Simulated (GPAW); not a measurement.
# I K-edge XANES of AgI (F-43m)

What does one-electron theory with a core hole give for the I K edge of AgI (F-43m)?

Calculated with GPAW 26.7.0; X-ray absorption from dipole matrix elements to empty bands, plane-wave PAW LDA.

The database entry behind the starting cell differs from later determinations by our own check (about 0.3 % short), so it need not match the best structure at ambient conditions.

### Step 1. Starting point

It takes space group F-43m (No. 216, cubic). The conventional cell has a = 6.473 Å, b = 6.473 Å, c = 6.473 Å, α = 90.00°, β = 90.00°, γ = 90.00°. Nearest to I lie 4 Ag at 2.80 Å. Nearest to Ag lie 4 I at 2.80 Å. Farther neighbours and most contacts between anions are not listed.

Structure file:

```
I Ag
1.0
     0.00000    3.23650    3.23650
     3.23650    0.00000    3.23650
     3.23650    3.23650    0.00000
I Ag
1 1
Cartesian
  4.8548 4.8548 4.8548
  0.0000 0.0000 0.0000
```

### Step 2. The field without a hole

The ground state comes first: it tells whether the system has a gap, which decides how the excited electron is treated.

Input file scf.py:

```python
import numpy as np
from ase import Atoms
from ase.parallel import parprint, paropen
from gpaw import GPAW, PW, FermiDirac, Mixer, MixerDif, setup_paths
from gpaw.test import gen
setup_paths.insert(0, '.')
gen('I', name='nch1s', xcname='LDA', corehole=(1, 0, 0), write_xml=True)
from gpaw.mpi import world
world.barrier()

atoms = Atoms('IAg',
    cell=[[0, 3.2365, 3.2365],
     [3.2365, 0, 3.2365],
     [3.2365, 3.2365, 0]],
    scaled_positions=[[0.75, 0.75, 0.75],
     [0, 0, 0]],
    pbc=True)
atoms.calc = calc = GPAW(legacy_gpaw=True, mode=PW(430), xc='LDA', setups={0: 'nch1s'},
    kpts={'size': (7, 7, 7), 'gamma': True}, occupations=FermiDirac(0.05),
    charge=0, mixer=Mixer(0.1, 5, 50), maxiter=150,
    convergence={'density': 0.0001}, txt='scf.txt')
energy = atoms.get_potential_energy() + calc.get_reference_energy()
ef = calc.get_fermi_level()
out = dict(energy=energy, fermi=ef, forces=atoms.get_forces().tolist())
parprint(f'all-electron energy {energy:.4f} eV, Fermi level {ef:.4f} eV')
ev = np.array([[calc.get_eigenvalues(k, s) for k in range(len(calc.get_ibz_k_points()))] for s in range(calc.get_number_of_spins())])
out['homo'], out['lumo'], out['counts'] = ev[ev < ef].max(), ev[ev > ef].min(), sorted(set((ev < ef).sum((0, 2)).tolist()))
out['filled'] = (ev[:, 0] < ef).sum(1).tolist()
import json
with paropen('out.json', 'w') as f:
    json.dump(out, f)
```

On the command line:

```sh
OMP_NUM_THREADS=1 mpirun -n 4 gpaw python scf.py
```

Numbers of over 12 decimals in the logs are rounded to 6 here.

The program printed:

```text
Input parameters:
  convergence: {density: 0.0001}
  kpts: {gamma: True,
         size: (7, 7, 7)}
  maxiter: 150
  mixer: {backend: pulay,
          beta: 0.1,
          method: separate,
          nmaxold: 5,
          weight: 50}
  mode: {ecut: 430.0,
         name: pw}
  occupations: {fixmagmom: False,
                name: fermi-dirac,
                width: 0.05}
  setups: {0: nch1s}

Initialize ...

[... PAW data sets ...]

Reference energy: -337848.017478  # eV

Spin-paired calculation

[... convergence settings ...]
Symmetries present (total): 24
  [... symmetry matrices ...]

343 k-points: 7 x 7 x 7 Monkhorst-Pack grid
20 k-points in the irreducible part of the Brillouin zone
       k-points in crystal coordinates                weights
   0:     0.00000000    0.00000000    0.00000000          1/343
   1:     0.14285714    0.14285714    0.00000000          6/343
   2:     0.14285714    0.14285714    0.14285714          8/343
   3:     0.28571429    0.14285714    0.14285714         12/343
   4:     0.28571429    0.28571429    0.00000000          6/343
   5:     0.28571429    0.28571429    0.14285714         24/343
   6:     0.28571429    0.28571429    0.28571429          8/343
   7:     0.42857143   -0.28571429   -0.28571429         12/343
   8:     0.42857143    0.28571429   -0.42857143         48/343
   9:     0.42857143    0.28571429   -0.28571429         24/343
          ...
  19:     0.42857143    0.42857143    0.42857143          8/343

Wave functions: Plane wave expansion
  Cutoff energy: 430.000 eV
  Number of coefficients (min, max): 1362, 1392
  Pulay-stress correction: 0.000000 eV/Ang^3 (de/decut=0.000000)
  Using FFTW library
  Wavefunction extrapolation:
    Improved wavefunction reuse through dual PAW basis

Occupation numbers: Fermi-Dirac:
  width: 0.0500  # eV

Eigensolver
   Davidson(niter=2)

Densities:
  Coarse grid: 24*24*24 grid
  Fine grid: 48*48*48 grid
  Total Charge: 0.000000

Density mixing:
  Method: separate
  Backend: pulay
  Linear mixing parameter: 0.1
  old densities: 5
  Width of damping distribution: 1.1
  Damping of long wavelength oscillations: 50

[... Hamiltonian set-up ...]
Number of atoms: 2
Number of atomic orbitals: 16
Number of bands in calculation: 16
Number of valence electrons: 24
Bands to converge: occupied

... initialized

Initializing position-dependent things.

Density initialized from atomic densities
Creating initial wave functions:
  16 bands from LCAO basis set

                      I

       Ag

Atomic positions and initial magnetic moments

Positions:
   0 I      4.854750    4.854750    4.854750    ( 0.0000,  0.0000,  0.0000)
   1 Ag     0.000000    0.000000    0.000000    ( 0.0000,  0.0000,  0.0000)

Unit cell:
           periodic     x           y           z      points  spacing
  1. axis:    yes    0.000000    3.236500    3.236500    24     0.1557
  2. axis:    yes    3.236500    0.000000    3.236500    24     0.1557
  3. axis:    yes    3.236500    3.236500    0.000000    24     0.1557

  Lengths:   4.577102   4.577102   4.577102
  Angles:   60.000000  60.000000  60.000000

Effective grid spacing dv^(1/3) = 0.1699

iter:   1    -6.258644
iter:   2    -6.223226   -1.93  -1.69
iter:   3    -6.180120   -1.91  -1.73
iter:   4    -6.178642   -3.41  -1.98
iter:   5    -6.347899   -1.89  -1.97
iter:   6    -6.173806   -1.68  -1.83
iter:   7    -6.173379   -3.34  -2.72
iter:   8    -6.171114c  -4.20  -2.70
iter:   9    -6.170528c  -4.93  -2.85
iter:  10    -6.169598c  -4.29  -2.95
iter:  11    -6.169728c  -3.94  -3.25
iter:  12    -6.169445c  -4.56  -3.32
iter:  13    -6.169445c  -6.21  -3.83
iter:  14    -6.169452c  -5.63  -3.97
iter:  15    -6.169442c  -6.18  -3.98
iter:  16    -6.169443c  -7.51c -4.27c

Converged after 16 iterations.

Dipole moment: (4.824258, 4.824258, 4.824258) |e|*Ang

Energy contributions relative to reference atoms: (reference = -337848.017478)

Kinetic:         +4.453295
Potential:       -4.865081
External:        +0.000000
XC:              -5.832116
Entropy (-ST):   -0.000000
Local:           +0.074459
SIC:             +0.000000
--------------------------
Free energy:     -6.169443
Extrapolated:    -6.169443

Showing only first 2 kpts
 Kpt  Band  Eigenvalues  Occupancy
  0    10      2.83518    1.99997
  0    11      2.83518    1.99997
  0    12      3.88939    0.00011
  0    13      8.46254    0.00000

  1    10      2.45687    2.00000
  1    11      2.45687    2.00000
  1    12      5.00320    0.00000
  1    13      7.69188    0.00000

Fermi level: 3.39676

Gap: 1.054 eV
Transition (v -> c):
  (s=0, k=0, n=11, [0.00, 0.00, 0.00]) -> (s=0, k=0, n=12, [0.00, 0.00, 0.00])
No difference between direct/indirect transitions

Forces in eV/Ang:
  0 I     0.00000   -0.00000   -0.00000
  1 Ag   -0.00000    0.00000    0.00000
Scalar-relativistic atomic LDA calculation for I (Iodine, Z=53)
Core hole in 1s state (1s occupation: 2.0)
750 radial gridpoints.
|------------------------------------------------|
|------------------------------------------------|
[... the atom generator's iteration count ...]

Energy contributions:
-------------------------
Kinetic:    +7449.955612
XC:          -175.139014
Potential: -14381.528657
-------------------------
Total:      -7106.712060

state      eigenvalue         ekin         rmax
-----------------------------------------------
1s^2.0 : -1209.139615  1543.035640        0.018
2s^2.0 :  -186.928855   323.216333        0.099
2p^6.0 :  -168.047964   304.619507        0.079
3s^2.0 :   -37.712101    93.981618        0.286
3p^6.0 :   -31.567703    87.105136        0.280
3d^10.0:   -22.279455    79.604171        0.232
4s^2.0 :    -6.613382    26.829787        0.681
4p^6.0 :    -4.680349    23.091242        0.715
4d^10.0:    -1.849952    16.785462        0.778
5s^2.0 :    -0.647743     4.526909        1.696
5p^5.0 :    -0.266097     2.796681        2.019
-----------------------------------------------
(units: Bohr and Hartree)

Generating PAW setup
Kinetic energy of the core from tauc = 7665.929858056256
Cutoffs:
rc(s)=2.200
rc(p)=2.200
rc(d)=2.200
rc(vbar)=1.980
rc(comp)=2.200
rc(nct)=2.200

Kinetic energy of the core states: 7426.918390
Charge: 0.0
Core electrons: 46.0
Valence electrons: 7.0
Pseudo-core charge: 1.967241
Shape function alpha=2.066
Pseudo-electron charge 9.858615
state    eigenvalue         norm
--------------------------------
5s(2) :    -0.647743     1.314114
*s    :     0.352257
5p(5) :    -0.266097     1.052629
*p    :     0.733903
*d    :     0.000000
--------------------------------

Diagonalizing with gridspacing h=0.050

state   all-electron     PAW
-------------------------------
5s:      -0.647743    -0.648146
5p:      -0.266097    -0.266411
*d:                    0.036048
*f:                    0.073074
-------------------------------
all-electron energy -337854.1869 eV, Fermi level 3.3968 eV
```

Run time: 5.4 s. Hardware: 4 MPI ranks of Arm Neoverse V2, shared host; peak memory 0.17 GiB.

The mesh shows a gap of 1.05 eV, so the hole is first treated in a charged cell, without the excited electron.

### Step 3. Spectrum without a core hole, I atom 1

This cheap baseline ignores the attraction of the hole: it shows the absorber's empty states as they are in the ground state. The data set with a hole of occupation 0 only carries the core orbital.

The absorber has 4 Ag at 2.80 Å (tetrahedral, site symmetry -43m).

Input file xas.py:

```python
import numpy as np
from ase import Atoms
from ase.parallel import parprint, paropen
from gpaw import GPAW, PW, FermiDirac, Mixer, MixerDif, setup_paths
from gpaw.test import gen
setup_paths.insert(0, '.')
gen('I', name='nch1s', xcname='LDA', corehole=(1, 0, 0), write_xml=True)
from gpaw.mpi import world
world.barrier()

atoms = Atoms('IAg',
    cell=[[0, 3.2365, 3.2365],
     [3.2365, 0, 3.2365],
     [3.2365, 3.2365, 0]],
    scaled_positions=[[0.75, 0.75, 0.75],
     [0, 0, 0]],
    pbc=True)
atoms.calc = calc = GPAW(legacy_gpaw=True, mode=PW(430), xc='LDA', setups={0: 'nch1s'},
    kpts={'size': (7, 7, 7), 'gamma': True}, occupations=FermiDirac(0.02),
    charge=0, mixer=Mixer(0.1, 5, 50), maxiter=150,
    convergence={'density': 0.0001}, txt='scf.txt')
energy = atoms.get_potential_energy() + calc.get_reference_energy()
ef = calc.get_fermi_level()
out = dict(energy=energy, fermi=ef, forces=atoms.get_forces().tolist())
parprint(f'all-electron energy {energy:.4f} eV, Fermi level {ef:.4f} eV')
ev = np.array([[calc.get_eigenvalues(k, s) for k in range(len(calc.get_ibz_k_points()))] for s in range(calc.get_number_of_spins())])
out['homo'], out['lumo'], out['counts'] = ev[ev < ef].max(), ev[ev > ef].min(), sorted(set((ev < ef).sum((0, 2)).tolist()))
out['filled'] = (ev[:, 0] < ef).sum(1).tolist()

from ase.units import Ha
from gpaw.xas import dipole_matrix_elements
nb = int(calc.get_number_of_electrons() / 2) + 44
top, nb = nb, nb + 8 + nb // 12
nscf = calc.fixed_density(kpts={'size': (5, 5, 5), 'gamma': True}, nbands=nb,
    convergence={'bands': top, 'eigenstates': 1e-5}, maxiter=60, txt='nscf.txt')
cell = atoms.cell.array
ops = [cell.T @ U.T @ np.linalg.inv(cell.T) for U in nscf.wfs.kd.symmetry.op_scc]
filled = [12]  # bands filled in the ground state, by spin
E = np.arange(-25, 34, 0.1)
fwhm = np.interp(E, [4, 25], [10.6, 10.6])
Y, X, zero, highest = 0, 0, 1e9, 1e9
for spin in range(nscf.get_number_of_spins()):
    wfs = nscf.wfs
    A = dipole_matrix_elements(wfs.setups[0])
    eps = np.zeros((wfs.kd.nibzkpts, nb))
    d = np.zeros((3, A.shape[1], wfs.kd.nibzkpts, nb), complex)
    for kpt in wfs.kpt_u:
        if kpt.s == spin and 0 in kpt.P_ani:
            eps[kpt.k] = kpt.eps_n * Ha
            d[:, :, kpt.k] = (kpt.weight * wfs.nspins / 2) ** 0.5 * np.inner(A, kpt.P_ani[0])
    world.sum(eps)
    world.sum(d)
    T = np.einsum('amkn,bmkn->abkn', d, d.conj()).real
    T = sum(np.einsum('ai,ijkn,bj->abkn', R, T, R) for R in ops) / len(ops)
    empty = np.ones_like(eps, bool) & (np.arange(nb) >= filled[spin])
    zero, highest = min(zero, eps[empty].min()), min(highest, eps[:, top - 1].min())
    lines = [(eps, T, empty)] if spin == 0 else lines + [(eps, T, empty)]
for eps, T, empty in lines:
    f = np.einsum('aakn->akn', T).reshape(3, -1)
    x = eps.ravel() - zero
    w = np.interp(x, E, fwhm) / 2.35482
    g = np.exp(-0.5 * ((E[:, None] - x) / w) ** 2) / (w * (2 * np.pi) ** 0.5)
    Y = Y + (f * empty.ravel()) @ g.T
    X = X + (f * ~empty.ravel()) @ g.T
out.update(E=E.round(2).tolist(), xas=Y.tolist(), xes=X.tolist(), zero=zero, valid=highest - zero, nk=len(eps), nb=nb)
for i in range(0, len(E), 10):
    parprint(f'{E[i]:7.2f}', *(f'{v:10.3e}' for v in Y[:, i]))
import json
with paropen('out.json', 'w') as f:
    json.dump(out, f)
```

On the command line:

```sh
OMP_NUM_THREADS=1 mpirun -n 4 gpaw python xas.py
```

The program printed:

```text
Input parameters:
  convergence: {density: 0.0001}
  kpts: {gamma: True,
         size: (7, 7, 7)}
  maxiter: 150
  mixer: {backend: pulay,
          beta: 0.1,
          method: separate,
          nmaxold: 5,
          weight: 50}
  mode: {ecut: 430.0,
         name: pw}
  occupations: {fixmagmom: False,
                name: fermi-dirac,
                width: 0.02}
  setups: {0: nch1s}

Initialize ...

[...]
*p    :     0.733903
*d    :     0.000000
--------------------------------

Diagonalizing with gridspacing h=0.050

state   all-electron     PAW
-------------------------------
5s:      -0.647743    -0.648146
5p:      -0.266097    -0.266411
*d:                    0.036048
*f:                    0.073074
-------------------------------
all-electron energy -337854.1869 eV, Fermi level 3.4401 eV
[...]
32.00  1.255e-08  1.255e-08  1.255e-08
  33.00  1.259e-08  1.259e-08  1.259e-08
[key lines of the parts left out:]
Converged after 16 iterations.
Dipole moment: (4.824255, 4.824255, 4.824255) |e|*Ang
Free energy:     -6.169443
Fermi level: 3.44008
```

Wall time 9 s (4 MPI ranks); peak memory 0.19 GiB.

The I K spectrum, I atom 1, no core hole (energy from the lowest empty level; intensity scaled to a mean of 1 over the first 20 eV):

| E (eV) | intensity |
| --- | --- |
| -2.0 | 0.32 |
| -1.4 | 0.37 |
| -0.8 | 0.44 |
| -0.2 | 0.51 |
| 0.4 | 0.58 |
| 1.0 | 0.65 |
| 1.6 | 0.72 |
| 2.2 | 0.79 |
| 2.8 | 0.85 |
| 3.4 | 0.91 |
| 4.0 | 0.96 |
| 4.6 | 1.01 |
| 5.2 | 1.04 |
| 5.8 | 1.07 |
| 6.4 | 1.09 |
| 7.0 | 1.10 |
| 7.6 | 1.11 |
| 8.2 | 1.11 |
| 8.8 | 1.11 |
| 9.4 | 1.10 |
| 10.0 | 1.09 |
| 10.6 | 1.08 |
| 11.2 | 1.07 |
| 11.8 | 1.06 |
| 12.4 | 1.06 |
| 13.0 | 1.05 |
| 13.6 | 1.04 |
| 14.2 | 1.04 |
| 14.8 | 1.04 |
| 15.4 | 1.03 |
| 16.0 | 1.03 |
| 16.6 | 1.03 |
| 17.2 | 1.03 |
| 17.8 | 1.03 |
| 18.4 | 1.03 |
| 19.0 | 1.03 |
| 19.6 | 1.03 |
| 20.2 | 1.03 |
| 20.8 | 1.04 |
| 21.4 | 1.04 |
| 22.0 | 1.04 |
| 22.6 | 1.04 |
| 23.2 | 1.05 |
| 23.8 | 1.05 |
| 24.4 | 1.05 |
| 25.0 | 1.06 |
| 25.6 | 1.06 |
| 26.2 | 1.07 |
| 26.8 | 1.07 |
| 27.4 | 1.08 |
| 28.0 | 1.08 |
| 28.6 | 1.08 |
| 29.2 | 1.09 |
| 29.8 | 1.09 |
| 30.4 | 1.09 |
| 31.0 | 1.10 |
| 31.6 | 1.10 |

Main maxima below 26 eV (height): 8.0 eV (1.11). A K edge sees empty p states on the absorber.

The same matrix elements for filled bands give the I K emission of I atom 1 (ground-state approximation; energy from the lowest empty level, largest value 1):

| E (eV) | emission |
| --- | --- |
| -24.00 | 0.00 |
| -23.25 | 0.00 |
| -22.50 | 0.00 |
| -21.75 | 0.00 |
| -21.00 | 0.00 |
| -20.25 | 0.00 |
| -19.50 | 0.00 |
| -18.75 | 0.01 |
| -18.00 | 0.01 |
| -17.25 | 0.02 |
| -16.50 | 0.03 |
| -15.75 | 0.04 |
| -15.00 | 0.06 |
| -14.25 | 0.08 |
| -13.50 | 0.12 |
| -12.75 | 0.16 |
| -12.00 | 0.22 |
| -11.25 | 0.28 |
| -10.50 | 0.36 |
| -9.75 | 0.44 |
| -9.00 | 0.54 |
| -8.25 | 0.63 |
| -7.50 | 0.73 |
| -6.75 | 0.81 |
| -6.00 | 0.89 |
| -5.25 | 0.95 |
| -4.50 | 0.99 |
| -3.75 | 1.00 |
| -3.00 | 0.99 |
| -2.25 | 0.96 |
| -1.50 | 0.90 |
| -0.75 | 0.83 |
| 0.00 | 0.74 |
| 0.75 | 0.65 |
| 1.50 | 0.56 |
| 2.25 | 0.46 |
| 3.00 | 0.38 |

Emission maxima: -3.6 eV (1.00).

### Step 4. Supercell without a hole, the energy reference

The photon energy needs a difference of total energies, so the cell and mesh of the coming hole run are first run without a hole.

Changes to scf.py since step 2:

```diff
@@ -10,11 +10,21 @@
 
-atoms = Atoms('IAg',
-    cell=[[0, 3.2365, 3.2365],
-     [3.2365, 0, 3.2365],
-     [3.2365, 3.2365, 0]],
-    scaled_positions=[[0.75, 0.75, 0.75],
-     [0, 0, 0]],
+atoms = Atoms('I6Ag6',
+    cell=[[-3.2365, 6.473, -3.2365],
+     [3.2365, 6.473, 3.2365],
+     [6.473, -3.2365, -3.2365]],
+    scaled_positions=[[0.625, 0.125, 0],
+     [0.79166667, 0.625, 0.33333333],
+     [0.95833333, 0.125, 0.66666667],
+     [0.29166667, 0.125, 0.33333333],
+     [0.45833333, 0.625, 0.66666667],
+     [0.125, 0.625, 0],
+     [0, 0, 0],
+     [0.16666667, 0.5, 0.33333333],
+     [0.33333333, 0, 0.66666667],
+     [0.66666667, 0, 0.33333333],
+     [0.83333333, 0.5, 0.66666667],
+     [0.5, 0.5, 0]],
     pbc=True)
 atoms.calc = calc = GPAW(legacy_gpaw=True, mode=PW(430), xc='LDA', setups={0: 'nch1s'},
-    kpts={'size': (7, 7, 7), 'gamma': True}, occupations=FermiDirac(0.05),
+    kpts={'size': (3, 3, 3), 'gamma': True}, occupations=FermiDirac(0.02),
     charge=0, mixer=Mixer(0.1, 5, 50), maxiter=150,
```

On the command line:

```sh
OMP_NUM_THREADS=1 mpirun -n 4 gpaw python scf.py
```

The program printed:

```text
Input parameters:
  convergence: {density: 0.0001}
  kpts: {gamma: True,
         size: (3, 3, 3)}
  maxiter: 150
  mixer: {backend: pulay,
          beta: 0.1,
          method: separate,
          nmaxold: 5,
          weight: 50}
  mode: {ecut: 430.0,
         name: pw}
  occupations: {fixmagmom: False,
                name: fermi-dirac,
                width: 0.02}
  setups: {0: nch1s}

Initialize ...

[...]
5s(2) :    -0.647743     1.314114
*s    :     0.352257
5p(5) :    -0.266097     1.052629
*p    :     0.733903
*d    :     0.000000
--------------------------------

Diagonalizing with gridspacing h=0.050

state   all-electron     PAW
-------------------------------
5s:      -0.647743    -0.648146
5p:      -0.266097    -0.266411
*d:                    0.036048
*f:                    0.073074
-------------------------------
all-electron energy -2027125.1144 eV, Fermi level 3.4679 eV
[key lines of the parts left out:]
Converged after 18 iterations.
Dipole moment: (-10.582620, -7.778735, -10.582620) |e|*Ang
Free energy:    -37.009482
Fermi level: 3.46790
```

It took 60 s on 4 MPI ranks; peak memory 0.29 GiB; 4 min of CPU time.

Reference energy: -2027125.114 eV with the cores included.

(Continued in part 2 of 2.)

[Banner, clock and machine lines of the logs are left out without a mark of their own.]

[Logs are printed without paths, hosts, clocks, repeated set-up lines and the standing remarks that a program may print on its own settings, such as how far it seeks lower states.]

[Hosts, paths, dates, database ids (printed as entryN), source tags and the programs' standing remarks are cut or masked in the printed files.]

[Lists of maxima count a maximum above −3 eV only where it reaches 4 % of the highest in the window and stands out from its surroundings by 2 % of it (1.5 % where it reaches 55 %); shoulders and weaker maxima are passed over, and of the rest the first, up to two pre-edge ones and the few strongest are named.]
